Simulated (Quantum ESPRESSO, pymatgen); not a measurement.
## How much do settings move the PBEsol cell of LaSb?

The experiment: a structure determination of LaSb (Journal of the Less-Common Metals 166 221 1990; from the Crystallography Open Database) gives coordinates of symmetry Fm-3m and, in the standard setting, a = 6.4900 Å; the temperature isn't stated. Of 2 other database entries left by a screen for date, conditions and known doubts (one for each paper, copies merged, outliers from papers on other subjects dropped), 2 agree within 0.3 % on the edges; their volumes differ by -0.7 to +0.5 %. The edges are given to two decimals, so volume errors under about 0.2 % aren't resolved. The calculations give a static lattice, without the thermal and zero-point expansion that the measured cell holds, so a cell somewhat smaller than measured can be the better one. Before PBEsol is judged against this, how far do numerical settings move its result?

Program: Quantum ESPRESSO 7.5. Level of theory: plane-wave DFT, scalar-relativistic, without spin-orbit coupling; levels PBEsol, program as each step says. Results are calculated unless marked as measured.

Report form: the programs' logs are mostly left out.

## 1. The structure

The structure is cubic, space group Fm-3m (No. 225). The conventional cell has a = 6.490 Å, b = 6.490 Å, c = 6.490 Å, α = 90.00°, β = 90.00°, γ = 90.00°. La has 6 Sb at 3.25 Å nearest. Nearest to Sb lie 6 La at 3.25 Å. Farther neighbours are not listed.

## 2. PBEsol, the base run (Quantum ESPRESSO, GBRV 1.5 ultrasoft)

PBEsol is the base level; it sets the cell against which the other runs are read. The cutoff is 544 eV.

File pw.in:

```
&control
  calculation = 'vc-relax'
  pseudo_dir = './'
  outdir = './tmp'
  disk_io = 'none'
  tstress = .true.
  tprnfor = .true.
  forc_conv_thr = 3.89e-04
  etot_conv_thr = 1.0e-4
  nstep = 60
/
&system
  ibrav = 0
  nat = 2
  ntyp = 2
  ecutwfc = 40
  ecutrho = 240
  occupations = 'smearing'
  smearing = 'fd'
  degauss = 0.00367
/
&electrons
  conv_thr = 1.0e-08
  mixing_beta = 0.4
  electron_maxstep = 120
/
&ions
/
&cell
  press_conv_thr = 0.15
/
ATOMIC_SPECIES
  La 138.905 la_pbesol_v1.uspp.F.UPF
  Sb 121.760 sb_pbesol_v1.4.uspp.F.UPF
CELL_PARAMETERS angstrom
  0.00000000 3.24500000 3.24500000
  3.24500000 0.00000000 3.24500000
  3.24500000 3.24500000 0.00000000
ATOMIC_POSITIONS crystal
  La 0.00000000 0.00000000 0.00000000
  Sb 0.50000000 0.50000000 0.50000000
K_POINTS automatic
  9 9 9 0 0 0
```

On the command line:

```sh
> OMP_NUM_THREADS=1 mpirun -n 4 pw.x -nk 4 -in pw.in > pw.x.log
```

Wall time 42 s (4 MPI ranks of Arm Neoverse V2, shared host); peak memory 0.61 GiB.

Step by step:

```tsv
step	energy less that of the first step (eV)	largest force (eV/Å)	volume (Å³)
1	0.0000	0.0000	68.34
2	-0.0017	0.0000	68.01
3	-0.0032	0.0000	67.52
4	-0.0036	0.0000	67.16
5	-0.0035	0.0000	67.16
```

```tsv
conventional cell, symmetrised	before	after	change
a (Å)	6.490	6.453	-0.6 %
b (Å)	6.490	6.453	-0.6 %
c (Å)	6.490	6.453	-0.6 %
volume (Å³/atom)	34.17	33.58	-1.7 %
```

The relaxed structure:

```
La Sb
1.0
     0.00000    3.22625    3.22625
     3.22625    0.00000    3.22625
     3.22625    3.22625    0.00000
La Sb
1 1
Cartesian
  0.0000 0.0000 0.0000
  3.2263 3.2263 3.2263
```

Quantum ESPRESSO ends a cell relaxation with one calculation on a basis chosen anew, whose energy isn't comparable with those of the walk. The program keeps the symmetry of the start, so no distortion to lower symmetry was tested.

Conventional cell: a = 6.4525 Å (-0.58 %); volume 33.581 Å³ an atom.

PBEsol: volume error -1.7 %.

## 3. PBEsol, cutoff 735 eV

This run takes the base input with another plane-wave cutoff, for wavefunctions and density alike. Stress converges more slowly with the basis than energy does, so cells feel a low cutoff first.

pw.in, as its differences from that of step 2:

```diff
@@ -15,4 +15,4 @@
   ntyp = 2
-  ecutwfc = 40
-  ecutrho = 240
+  ecutwfc = 54
+  ecutrho = 324
   occupations = 'smearing'
```

The job ended after 74 s (4 MPI ranks; peak memory 0.84 GiB).

Conventional cell: a = 6.4527 Å (-0.58 %); volume 33.584 Å³ an atom.

PBEsol, cutoff 735 eV: volume error -1.7 %, against -1.7 % for PBEsol; the edges move by 0.00 % at most.

## 4. PBEsol, k-mesh 7×7×7

This run takes the base input with another k-mesh, to see whether the cell has converged in Brillouin-zone sampling.

pw.in, as its differences from that of step 3:

```diff
@@ -15,4 +15,4 @@
   ntyp = 2
-  ecutwfc = 54
-  ecutrho = 324
+  ecutwfc = 40
+  ecutrho = 240
   occupations = 'smearing'
@@ -42,2 +42,2 @@
 K_POINTS automatic
-  9 9 9 0 0 0
+  7 7 7 0 0 0
```

Run time: 37 s. Hardware: 4 MPI ranks; peak memory 0.61 GiB; 2.4 min of CPU time.

Conventional cell: a = 6.4537 Å (-0.56 %); volume 33.600 Å³ an atom.

PBEsol, k-mesh 7×7×7: volume error -1.7 %, against -1.7 % for PBEsol; the edges move by 0.02 % at most.

## 5. PBEsol, cutoff 408 eV

pw.in, as its differences from that of step 4:

```diff
@@ -15,4 +15,4 @@
   ntyp = 2
-  ecutwfc = 40
-  ecutrho = 240
+  ecutwfc = 30
+  ecutrho = 180
   occupations = 'smearing'
@@ -42,2 +42,2 @@
 K_POINTS automatic
-  7 7 7 0 0 0
+  9 9 9 0 0 0
```

Elapsed: 24 s, on 4 MPI ranks; peak memory 0.46 GiB; 97 s of CPU time.

Conventional cell: a = 6.2965 Å (-2.98 %); volume 31.204 Å³ an atom.

The last calculation, on a fresh basis, leaves -5.52 GPa. So large a residue means that the walk and the final basis disagree, and the cell can't be trusted at this setting.

PBEsol, cutoff 408 eV: volume error -8.7 %, against -1.7 % for PBEsol; the edges move by 2.42 % at most.

It is left out of the comparison.

## 6. PBEsol, k-mesh 12×12×12

pw.in, as its differences from that of step 5:

```diff
@@ -15,4 +15,4 @@
   ntyp = 2
-  ecutwfc = 30
-  ecutrho = 180
+  ecutwfc = 40
+  ecutrho = 240
   occupations = 'smearing'
@@ -42,2 +42,2 @@
 K_POINTS automatic
-  9 9 9 0 0 0
+  12 12 12 0 0 0
```

Elapsed: 70 s, on 4 MPI ranks; peak memory 0.62 GiB; 4.6 min of CPU time.

Conventional cell: a = 6.4525 Å (-0.58 %); volume 33.581 Å³ an atom.

PBEsol, k-mesh 12×12×12: volume error -1.7 %, against -1.7 % for PBEsol; the edges move by 0.00 % at most.

## 7. PBEsol (QE, PseudoDojo)

Quantum ESPRESSO runs PBEsol again with another set of potentials, PseudoDojo 0.4.1 norm-conserving, and a cutoff of 1143 eV that wasn't tested.

pw.in, as its differences from that of step 6:

```diff
@@ -15,4 +15,4 @@
   ntyp = 2
-  ecutwfc = 40
-  ecutrho = 240
+  ecutwfc = 84
+  ecutrho = 336
   occupations = 'smearing'
@@ -32,4 +32,4 @@
 ATOMIC_SPECIES
-  La 138.905 la_pbesol_v1.uspp.F.UPF
-  Sb 121.760 sb_pbesol_v1.4.uspp.F.UPF
+  La 138.905 La.upf
+  Sb 121.760 Sb.upf
 CELL_PARAMETERS angstrom
@@ -42,2 +42,2 @@
 K_POINTS automatic
-  12 12 12 0 0 0
+  9 9 9 0 0 0
```

Wall time 2.2 min (4 MPI ranks); peak memory 0.37 GiB; 8.7 min of CPU time.

Conventional cell: a = 6.4452 Å (-0.69 %); volume 33.468 Å³ an atom.

PBEsol (QE, PseudoDojo): volume error -2.1 %, against -1.7 % for PBEsol; the edges move by 0.11 % at most.

## 8. PBEsol, at most 2 steps

The next run changes the settings shown in the input.

pw.in, as its differences from that of step 7:

```diff
@@ -9,3 +9,3 @@
   etot_conv_thr = 1.0e-4
-  nstep = 60
+  nstep = 2
 /
@@ -15,4 +15,4 @@
   ntyp = 2
-  ecutwfc = 84
-  ecutrho = 336
+  ecutwfc = 40
+  ecutrho = 240
   occupations = 'smearing'
@@ -32,4 +32,4 @@
 ATOMIC_SPECIES
-  La 138.905 La.upf
-  Sb 121.760 Sb.upf
+  La 138.905 la_pbesol_v1.uspp.F.UPF
+  Sb 121.760 sb_pbesol_v1.4.uspp.F.UPF
 CELL_PARAMETERS angstrom
```

The job ended after 16 s (4 MPI ranks; peak memory 0.39 GiB).

The fault put into the input: too few relaxation steps (max_steps = 2).

The walk stopped before its thresholds were met. The cure is a larger step limit or a restart from the last geometry.

## 9. Side by side

```tsv
run	Δa (%)	ΔV (%)	wall time
PBEsol	-0.58	-1.7	42 s
PBEsol, cutoff 735 eV	-0.58	-1.7	74 s
PBEsol, k-mesh 7×7×7	-0.56	-1.7	37 s
PBEsol, k-mesh 12×12×12	-0.58	-1.7	70 s
PBEsol (QE, PseudoDojo)	-0.69	-2.1	2.2 min
```

Quantum ESPRESSO times are on 4 MPI ranks of Arm Neoverse V2, shared host.

## 10. Outcome

| Item | Value |
| --- | --- |
| measured volume | 34.170 Å³ an atom |
| PBEsol, base settings | 33.581 Å³ an atom (-1.7 %) |
| range over the runs of the table | -2.1 to -1.7 % |

**Reading.** Among the runs of the table, settings and potentials move the PBEsol volume by 0.3 points at most (PBEsol (QE, PseudoDojo)) and single edges by 0.11 %, against a volume error of -1.7 % in the base run. A denser mesh and a higher cutoff move no edge by more than 0.01 %. With other potentials the volume differs by -0.3 points (PBEsol (QE, PseudoDojo)); their own cutoffs and meshes weren't tested, so this compares set-ups and not programs. Thermal and zero-point motion add to the measured volume, from a few tenths of a percent in stiff or open networks to a few percent in soft salts, soft metals and crystals of the lightest elements. A static lattice lacks it, so the fair target lies below the measured volume, by an amount that wasn't calculated. The other entries differ from the reference by up to 0.7 % in volume. The series held 8 more runs that this account leaves out, of which 1 used unsound settings on purpose. Their results may lie outside the ranges given here.

[Logs are printed without paths, hosts, clocks, repeated set-up lines and the standing remarks that a program may print on its own settings, such as how far it seeks lower states.]

[Hosts, paths, dates, database ids (printed as entryN), source tags and the programs' standing remarks are cut or masked in the printed files.]

[Quantum ESPRESSO's closing line is left out.]
